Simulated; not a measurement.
## Bands by layer and vacuum level of bilayer T-GeI2

Aim: the bands that angle-resolved photoemission would see on bilayer T-GeI2, and the vacuum level.

Program: an electronic-structure code. Level of theory: DFT, PBEsol, plane-wave PAW, default files, scalar-relativistic, in the first sound run; inputs show where later runs differ. Results are calculated unless marked as measured.

Most raw output is cut from this account.

The database entry behind the starting cell has ideal inner coordinates that were not refined, so it need not match the best structure at ambient conditions.

### Step 1. Set-up

It takes space group P-3m1 (No. 164, trigonal). Conventional cell: a = 4.130 Å, b = 4.130 Å, c = 6.790 Å, α = 90.00°, β = 90.00°, γ = 120.00°. Nearest to I lie 3 Ge at 2.93 Å. Ge has 6 I at 2.93 Å nearest. Farther neighbours and most contacts between anions are not listed.

### Step 2. The crystal that the slab is cut from

The crystal itself, as given and without relaxation, is the reference for what the surface changes.

input.yaml reads:

```yaml
crystal:
  lattice:
    - [4.13, 0.0, 0.0]
    - [-2.065, 3.5766849176, 0.0]
    - [0.0, 0.0, 6.79]
  atoms:
    - { symbol: I, position: [0.6666666667, 0.3333333333, 0.75] }
    - { symbol: I, position: [0.3333333333, 0.6666666667, 0.25] }
    - { symbol: Ge, position: [0.0, 0.0, 0.0] }
kpoints:
  mp_grid: { grid: [6, 6, 4] }
scf:
  occupations: { method: fermi_dirac, width: 0.02 }
  n_extra_bands: 4
hamiltonian:
  xc: pbesol
  pseudopotentials: { kind: paw }
output:
  forces: true
  stress: true
```

Run with:

```
dft run input.yaml --threads 4 --pin off --max-ram 12288MiB --backend cpu --events-out ev --progress --plain --runs-dir out
```

Elapsed: 1.1 s, on 4 threads of Arm Neoverse V1, shared host; peak memory 0.42 GiB; 3.9 s of CPU time.

This step gave:

```yaml
free_energy: -19119.0482 eV
fermi_energy: 7.489 eV
gap_by_band_count: 1.772 eV
symmetry_operations: 12
pressure: 1.806 GPa
```

Forces of up to 0.29 eV/Å remain, so this geometry is not at rest at this level. At 1.8 GPa the cell is away from the equilibrium volume of this level: left free, it would expand.

### Step 3. Relaxing the atoms

System of this step: GeI2. The cell holds 6 atoms: 4 I and 2 Ge. Cell: a = 4.130 Å, b = 4.130 Å, c = 25.185 Å, α = 90.0°, β = 90.0°, γ = 120.0°. It derives from GeI2. How the cell was made: sheets cut from a layered crystal; 2 sheets. Regions: L1, 1 atom (1 I); L2, 1 atom (1 Ge); L3, 1 atom (1 I); rest, 3 atoms (2 I and 1 Ge). Vacuum lies along c.

The cut or typed positions aren't at rest, and spectra shift with geometry, so the relaxation comes first. A dispersion term is on, which sets the spacing of the sheets.

input.yaml reads:

```yaml
crystal:
  lattice:
    - [4.13, 0.0, 0.0]
    - [-2.065, 3.576684918, 0.0]
    - [0.0, 0.0, 25.185]
  atoms:
    - { symbol: I, position: [0.333333333, 0.666666667, 0.702203693] }
    - { symbol: Ge, position: [0.0, 0.0, 0.634802462] }
    - { symbol: I, position: [0.666666667, 0.333333333, 0.567401231] }
    - { symbol: I, position: [0.333333333, 0.666666667, 0.432598769] }
    - { symbol: Ge, position: [0.0, 0.0, 0.365197538] }
    - { symbol: I, position: [0.666666667, 0.333333333, 0.297796307] }
kpoints:
  mp_grid: { grid: [6, 6, 1] }
scf:
  occupations: { method: fermi_dirac, width: 0.02 }
  n_extra_bands: 8
hamiltonian:
  xc: pbesol
  pseudopotentials: { kind: paw }
  dispersion: d3bj
output:
  forces: true
  write_potential: true
  volumetric_format: []
relax:
  f_tol: 0.03
  max_steps: 45
```

It took 7.8 s on 4 threads; peak memory 0.85 GiB.

Step by step:

| step | energy less that of the first step (eV) | largest force component (eV/Å) |
| --- | --- | --- |
| 1 | 0.0000 | 0.3242 |
| 2 | -0.0245 | 0.2330 |
| 3 | -0.0399 | 0.0107 |
| 4 | -0.0399 | 0.0107 |

The run keeps the 12 symmetry operations that it works with, so distortions that break them were not tested.

The atoms that moved most (Å):

| atom | dx | dy | dz | length |
| --- | --- | --- | --- | --- |
| I4 | 0.000 | 0.000 | 0.145 | 0.145 |
| I3 | 0.000 | 0.000 | -0.145 | 0.145 |
| Ge2 | 0.000 | 0.000 | -0.095 | 0.095 |
| Ge5 | 0.000 | 0.000 | 0.095 | 0.095 |
| I6 | 0.000 | 0.000 | 0.045 | 0.045 |
| I1 | 0.000 | 0.000 | -0.045 | 0.045 |

The relaxed structure:

```xyz
6
Lattice="4.1300 0.0000 0.0000 -2.0650 3.5767 0.0000 0.0000 0.0000 25.1850" Properties=species:S:1:pos:R:3
I     0.0000    2.3845   17.6396
Ge    0.0000    0.0000   15.8923
I     2.0650    1.1922   14.1447
I     0.0000    2.3845   11.0403
Ge    0.0000    0.0000    9.2927
I     2.0650    1.1922    7.5454
```

This step gave:

```yaml
free_energy: -38239.5614 eV
fermi_energy: 1.947 eV
gap_on_the_k_mesh: 1.946 eV
ionisation_potential_upper_face: 5.555 eV
upper_vacuum_level_less_the_lowest_empty_level_kohn_sham_affinity: 3.609 eV
ionisation_potential_lower_face: 5.555 eV
```

The relaxation ends 6.7 meV an atom lower, with a largest force component of 0.011 eV/Å.

### Step 4. Bands by layer

The main run: bands along the zone's path, each state's share in the top and middle regions, the DOS and the planar potential.

input.yaml reads:

```yaml
crystal:
  lattice:
    - [4.1300000002, 0.0, 0.0]
    - [-2.0650000001, 3.5766849178, 0.0]
    - [0.0, 0.0, 25.185]
  atoms:
    - { symbol: I, position: [0.3333333333, 0.6666666667, 0.7004005678] }
    - { symbol: Ge, position: [0.0, 0.0, 0.6310210216] }
    - { symbol: I, position: [0.6666666667, 0.3333333333, 0.5616307522] }
    - { symbol: I, position: [0.3333333333, 0.6666666667, 0.4383692478] }
    - { symbol: Ge, position: [0.0, 0.0, 0.3689789784] }
    - { symbol: I, position: [0.6666666667, 0.3333333333, 0.2995994322] }
kpoints:
  mp_grid: { grid: [6, 6, 1] }
scf:
  occupations: { method: fermi_dirac, width: 0.02 }
  n_extra_bands: 12
hamiltonian:
  xc: pbesol
  pseudopotentials: { kind: paw }
output:
  forces: true
  write_potential: true
  volumetric_format: []
  efg: { contact_densities: true }
  dos:
    projected: true
    de: 0.05
    e_range: [-30, 12]
    method: { smearing: { sigma: 0.12, scheme: gaussian } }
  eigenstates:
    kpoints:
      - [0.33333333, 0.33333333, 0.0]
      - [0.31666667, 0.31666667, 0.0]
      - [0.3, 0.3, 0.0]
      - [0.28333333, 0.28333333, 0.0]
      - [0.26666667, 0.26666667, 0.0]
      - [0.25, 0.25, 0.0]
      # [... 40 more points ...]
      - [0.36666667, 0.26666667, 0.0]
      - [0.35, 0.3, 0.0]
    e_range: [-8.0, 6.0]
    unfold:
      supercell_matrix: [[1, 0, 0], [0, 1, 0], [0, 0, 1]]
      layers:
        axis: 3
        edges: [0.140775, 0.403674, 0.403774, 0.596226, 0.596326, 0.859224]
```

Wall time 18 s (4 threads); peak memory 1.1 GiB.

This step gave:

| Property | Result |
| --- | --- |
| free energy | -38238.0758 eV |
| gap on the k-mesh | 1.947 eV |
| zero of energy | valence-band maximum |
| share of occupied states in no projected shell | 0.0036 of the occupied states in the window |

A(k,E), total over k along the path and E. Zero: valence-band maximum.

Values in eV⁻¹, 12 rows by 16 columns, each cell a mean:
```
1.0 0.7 0.3 0.2 0.1 0.2 0.4 0.3 0.1 0.2 1.2 2.1 2.3 1.7 0.5 1.0
3.8 4.3 3.9 3.5 2.4 0.4 0.1 0.2 1.5 3.3 3.7 3.9 4.0 3.9 4.4 3.8
1.0 1.2 2.0 2.3 3.6 5.6 5.2 5.3 4.5 2.7 1.9 1.9 2.0 1.8 1.0 1.0
0.0 0.1 0.1 0.1 0.1 0.2 1.0 0.5 0.2 0.1 0.1 0.1 0.1 0.1 0.1 0.0
0.1 0.1 0.1 0.1 0.2 0.2 0.2 0.2 0.2 0.1 0.1 0.1 0.1 0.1 0.1 0.1
2.1 2.0 2.0 2.0 2.1 2.1 2.0 2.2 2.1 2.1 1.4 1.0 0.7 1.2 1.8 2.0
2.2 2.2 2.2 3.3 4.7 6.1 8.4 7.9 4.9 3.1 3.7 4.3 4.1 3.6 2.0 2.1
2.0 2.2 3.4 2.7 3.7 3.3 1.2 2.0 4.0 4.4 3.9 3.7 3.6 2.3 2.1 2.0
3.6 3.8 3.1 3.8 1.5 0.2 0.1 0.1 0.8 2.0 1.7 1.4 1.4 2.8 3.5 3.5
2.3 2.2 1.5 0.2 0.1 0.0 0.0 0.0 0.0 0.2 1.4 1.9 1.8 1.9 2.2 2.4
0.1 0.1 0.0 0.0 0.0 0.0 0.0 0.0 0.0 0.0 0.0 0.1 0.1 0.1 0.1 0.1
0.0 0.0 0.0 0.0 0.0 0.1 0.2 0.2 0.1 0.0 0.0 0.0 0.0 0.0 0.0 0.0
```
Columns: k along the path (Å⁻¹) from 0 to 2.40; rows upwards: E (eV) from -6.71 to 4.97.

A(k,E), top over k along the path and E. Zero: valence-band maximum.

Values in eV⁻¹, 12 rows by 16 columns, each cell a mean:
```
0.34 0.25 0.09 0.06 0.04 0.06 0.12 0.08 0.05 0.08 0.38 0.68 0.78 0.56 0.17 0.34
1.39 1.54 1.38 1.25 0.88 0.16 0.05 0.06 0.54 1.22 1.39 1.45 1.50 1.40 1.59 1.41
0.39 0.46 0.76 0.89 1.37 2.13 2.00 2.03 1.71 0.99 0.66 0.63 0.65 0.62 0.38 0.40
0.02 0.02 0.02 0.03 0.04 0.08 0.35 0.17 0.06 0.04 0.03 0.02 0.02 0.02 0.02 0.02
0.02 0.02 0.03 0.04 0.06 0.07 0.05 0.06 0.07 0.04 0.02 0.02 0.02 0.02 0.02 0.02
0.62 0.60 0.60 0.63 0.65 0.65 0.63 0.69 0.66 0.65 0.44 0.30 0.22 0.39 0.55 0.60
0.62 0.64 0.62 0.93 1.39 1.86 2.62 2.43 1.45 0.87 1.09 1.31 1.25 1.06 0.57 0.60
0.65 0.71 1.09 0.85 1.26 1.02 0.32 0.58 1.32 1.42 1.29 1.22 1.17 0.77 0.69 0.66
1.18 1.24 1.04 1.21 0.41 0.04 0.03 0.03 0.20 0.62 0.51 0.40 0.40 0.86 1.11 1.15
0.66 0.62 0.41 0.05 0.02 0.01 0.01 0.01 0.01 0.06 0.40 0.60 0.57 0.61 0.67 0.70
0.02 0.02 0.01 0.01 0.01 0.01 0.01 0.01 0.01 0.01 0.01 0.02 0.03 0.03 0.02 0.02
0.01 0.01 0.01 0.00 0.02 0.06 0.10 0.08 0.03 0.00 0.01 0.01 0.01 0.01 0.01 0.01
```
Columns: k along the path (Å⁻¹) from 0 to 2.40; rows upwards: E (eV) from -6.71 to 4.97.

A(k,E), middle over k along the path and E. Zero: valence-band maximum.

Ten even steps from '0' (0.00 eV⁻¹) to '9' (4.25 eV⁻¹), each cell a mean:
```
000000000000000000012221210000
112100000000000000000112100111
322333210000000001111111112223
111111222200000232323333343221
000111122343334311111111100000
000000000012221100000000000000
000000000000000000000000000000
000000000000000000000000000000
000000000000000000000000000000
111112223221112221100000000001
222111000001111011121110122222
111122125668996555444443310000
233222453245346521123333344232
221222222420001244432111112222
000122123221112222222333321000
123222331000000012112222233321
654333200000000000221000001356
011100000000000000001222222211
000000000000000000000000000000
000000000000000000000000000000
000000000000000000000000000000
000000000000000000000000000000
```
Columns: k along the path (Å⁻¹) from 0 to 2.40; rows upwards: E (eV) from -6.71 to 4.97.

Peaks of A(k,E) at the labelled points: for each region the eleven nearest the zero at most, each over 6 % of that point's highest, and the highest may be left out; weight and spread sum the levels within three half widths or 0.3 eV, so near peaks share levels. Peaks of the spectral function, the first 40 of 95 rows:

```csv
point,weight on,E (eV),A (1/eV),weight near the peak,rms spread of levels (eV)
K,total,-4.03,13.23,2,0
K,total,-3.69,18.6,4,0.095
K,total,-3.49,7.339,4,0.095
K,total,-2.13,12.76,2,0
K,total,-1.51,12.56,2,0
K,total,-0.83,6.298,1,0
K,total,-0.33,6.453,1,0
K,total,3.07,12.69,2,0
K,total,3.79,14.97,3,0.032
K,total,4.21,6.527,1,0
K,top,-4.03,3.726,0.559,0
K,top,-3.69,6.336,1.318,0.092
K,top,-3.49,2.266,1.318,0.092
K,top,-2.13,4.184,0.657,0
K,top,-1.51,3.57,0.568,0
K,top,-0.83,1.921,0.305,0
K,top,-0.33,1.917,0.297,0
K,top,3.07,4.81,0.758,0
K,top,3.79,5.615,1.1,0.032
K,top,4.21,2.113,0.322,0
K,middle,-4.03,5.772,0.88,0
K,middle,-3.71,6.105,1.363,0.101
K,middle,-3.49,2.803,1.363,0.101
K,middle,-2.13,4.386,0.686,0
K,middle,-1.51,5.411,0.864,0
K,middle,-0.83,2.454,0.389,0
K,middle,-0.33,2.617,0.406,0
K,middle,3.07,3.065,0.482,0
K,middle,3.79,3.729,0.797,0.034
K,middle,4.21,2.294,0.355,0
Γ,total,-2.55,6.447,1,0
Γ,total,-1.67,7.09,1,0
Γ,total,-1.35,16.2,6,0.113
Γ,total,-1.27,16.57,8,0.145
Γ,total,-1.09,16.97,9,0.162
Γ,total,-0.99,17.5,7,0.129
Γ,total,-0.09,6.304,1,0
Γ,total,1.95,7.019,2,0.086
Γ,total,2.11,7.071,2,0.086
Γ,total,2.53,14.06,4,0.067
```

The DOS has structure finer than the step of the table below, so its rows give means over 2 eV, whole bins alone (the curve runs from -26.2 to 6.32 eV). Peaks (eV: height): total -24.3: 88.5, -12.1: 14.0; I 5p -3.2: 5.62, -1.9: 8.69, -1.5: 9.20, -0.6: 4.32; I 5s -12.1: 13.1; Ge 4s -7.8: 5.31, -7.4: 2.77, -0.6: 1.09; Ge 4p -12.3: 0.939, -3.2: 1.86, 3.0: 6.07.

DOS against E, zero at the valence-band maximum; means over each step; values in states/eV/cell:

```
E (eV)  total     I 5p     I 5s    Ge 4s    Ge 4p    Ge 3d
   -24  10.00  0.00166   8.5e-4        0   7.5e-5    10.00
   -22      0        0        0        0        0        0
   -20      0        0        0        0        0        0
   -18      0        0        0        0        0        0
   -16      0        0        0        0        0        0
   -14  0.271  0.00615    0.216   0.0396  0.00883        0
   -12   3.73   0.0309     3.34    0.102    0.250   8.7e-4
   -10      0        0        0        0        0        0
    -8   1.84    0.420    0.146     1.27   3.1e-4        0
    -6  0.158   0.0358   0.0289   0.0924   3.6e-5        0
    -4   3.38     2.35   0.0505   0.0210    0.941   2.2e-4
    -2   6.50     5.62   0.0461   0.0855    0.704  0.00128
     0   2.12     1.68  0.00439    0.369   0.0334   1.9e-4
     2   1.92    0.435   0.0639  0.00240     1.29        0
     4   4.43     1.27   0.0867  0.00296     2.41        0
```

Simulated valence spectra by photon energy, shown to 13 eV, since a deeper line would dwarf them at some energies; the 100 % can be that line's tail at the edge; this run's widths, added to any smearing of the DOS itself: Gaussian 0.2 eV, Lorentzian 0.1 eV. Table of intensity by binding energy, zero at the valence-band maximum; values in % of the maximum within 13 eV:

| binding energy (eV) | 21.2 eV | 60 eV | 1486.7 eV | 2150 eV | 5414.7 eV |
| --- | --- | --- | --- | --- | --- |
| -1 | 0.750 | 0.662 | 0.517 | 0.490 | 0.374 |
| 0 | 21.7 | 20.0 | 15.9 | 15.2 | 11.9 |
| 1 | 66.0 | 51.2 | 40.9 | 39.2 | 29.9 |
| 2 | 91.2 | 69.3 | 54.4 | 51.8 | 38.9 |
| 3 | 59.6 | 43.6 | 37.1 | 34.9 | 25.7 |
| 4 | 37.7 | 27.3 | 23.5 | 21.9 | 15.8 |
| 5 | 1.51 | 1.25 | 1.04 | 0.972 | 0.719 |
| 6 | 0.516 | 0.740 | 0.570 | 0.538 | 0.430 |
| 7 | 5.82 | 18.4 | 14.4 | 14.0 | 12.1 |
| 8 | 5.13 | 17.0 | 12.7 | 12.2 | 10.3 |
| 9 | 0.198 | 0.604 | 0.448 | 0.424 | 0.361 |
| 10 | 0.107 | 0.497 | 0.391 | 0.371 | 0.334 |
| 11 | 0.0742 | 1.01 | 0.909 | 0.889 | 0.858 |
| 12 | - | 77.0 | 76.3 | 76.4 | 76.5 |

Maxima picked by a test of local sharpness, so broad peaks and shoulders can be missing; peaks within 0.45 eV of a curve's cut are left out. Valence peaks, by row:

```
photon energy (eV)  binding energy (eV)  height (% of the maximum within 13 eV)  main shell  its share (%)
              21.2                7.759                                   14.52        I 5p          99.53
              21.2                4.059                                   39.26        I 5p          84.98
              21.2                3.159                                   68.92        I 5p          88.83
              21.2                1.859                                   98.81        I 5p          96.07
              21.2                1.509                                     100        I 5p          98.59
              21.2               0.5588                                   46.72        I 5p          98.94
                60                24.26                                    3127       Ge 3d            100
                60                12.16                                     100        I 5s          95.65
                60                7.759                                   48.72       Ge 4s          74.43
                60                4.059                                   28.28        I 5p           83.7
                60                3.159                                   50.26        I 5p          86.65
                60                1.859                                   74.11        I 5p          94.49
                60                1.509                                    73.2        I 5p          95.96
                60               0.5588                                   42.16        I 5p          78.57
              1487                24.26                                   948.6       Ge 3d          99.99
              1487                12.16                                     100        I 5s          96.04
              1487                7.759                                   36.42       Ge 4s           71.3
              1487                4.059                                   24.49        I 5p          79.41
              1487                3.159                                   42.76        I 5p           83.4
              1487                1.859                                   58.95        I 5p          93.06
              1487                1.509                                   59.91        I 5p          95.81
              1487               0.5588                                   33.49        I 5p          80.26
              2150                24.26                                   504.6       Ge 3d          99.98
              2150                12.16                                     100        I 5s          96.64
              2150                7.759                                   35.18       Ge 4s          71.25
              2150                4.059                                   22.84        I 5p          81.73
              2150                3.159                                   40.19        I 5p          85.19
              2150                1.859                                   56.11        I 5p          93.79
              2150                1.509                                   57.35        I 5p           96.1
              2150               0.5588                                   32.13        I 5p          80.33
              5415                24.26                                   86.79       Ge 3d          99.89
              5415                12.16                                     100        I 5s          97.99
              5415                7.759                                   29.67       Ge 4s           72.4
              5415                7.409                                   22.36       Ge 4s          64.36
              5415                4.059                                    16.5        I 5p          85.99
              5415                3.159                                   29.49        I 5p          88.23
              5415                1.859                                   42.12        I 5p          94.86
              5415                1.509                                    43.5        I 5p          96.29
              5415               0.5588                                   24.93        I 5p          78.67
```

From the valence-band maximum. Table of planar mean, electrostatic potential by z:

```csv
z (Å),"planar mean, electrostatic potential (eV)"
0,5.56
1,5.56
2,5.56
3,5.56
4,5.55
5,5.53
6,5.01
7,-0.748
8,-1.91
9,-3.54
10,-1.72
11,-0.875
12,2.27
13,3.60
14,-0.824
15,-1.62
16,-4.16
17,-1.94
18,-0.975
19,4.60
20,5.51
21,5.55
22,5.56
23,5.56
24,5.56
25,5.56
```

(Continued in part 2 of 2.)

[Logs are printed without paths, hosts, clocks, repeated set-up lines and the standing remarks that a program may print on its own settings, such as how far it seeks lower states.]

[Hosts, paths, dates, database ids (printed as entryN), source tags and the programs' standing remarks are cut or masked in the printed files.]

[Maps of the electrostatic potential energy from the program leave out the sawtooth potential of an applied field or a dipole correction, so their vacuum need not be flat; work functions include it.]
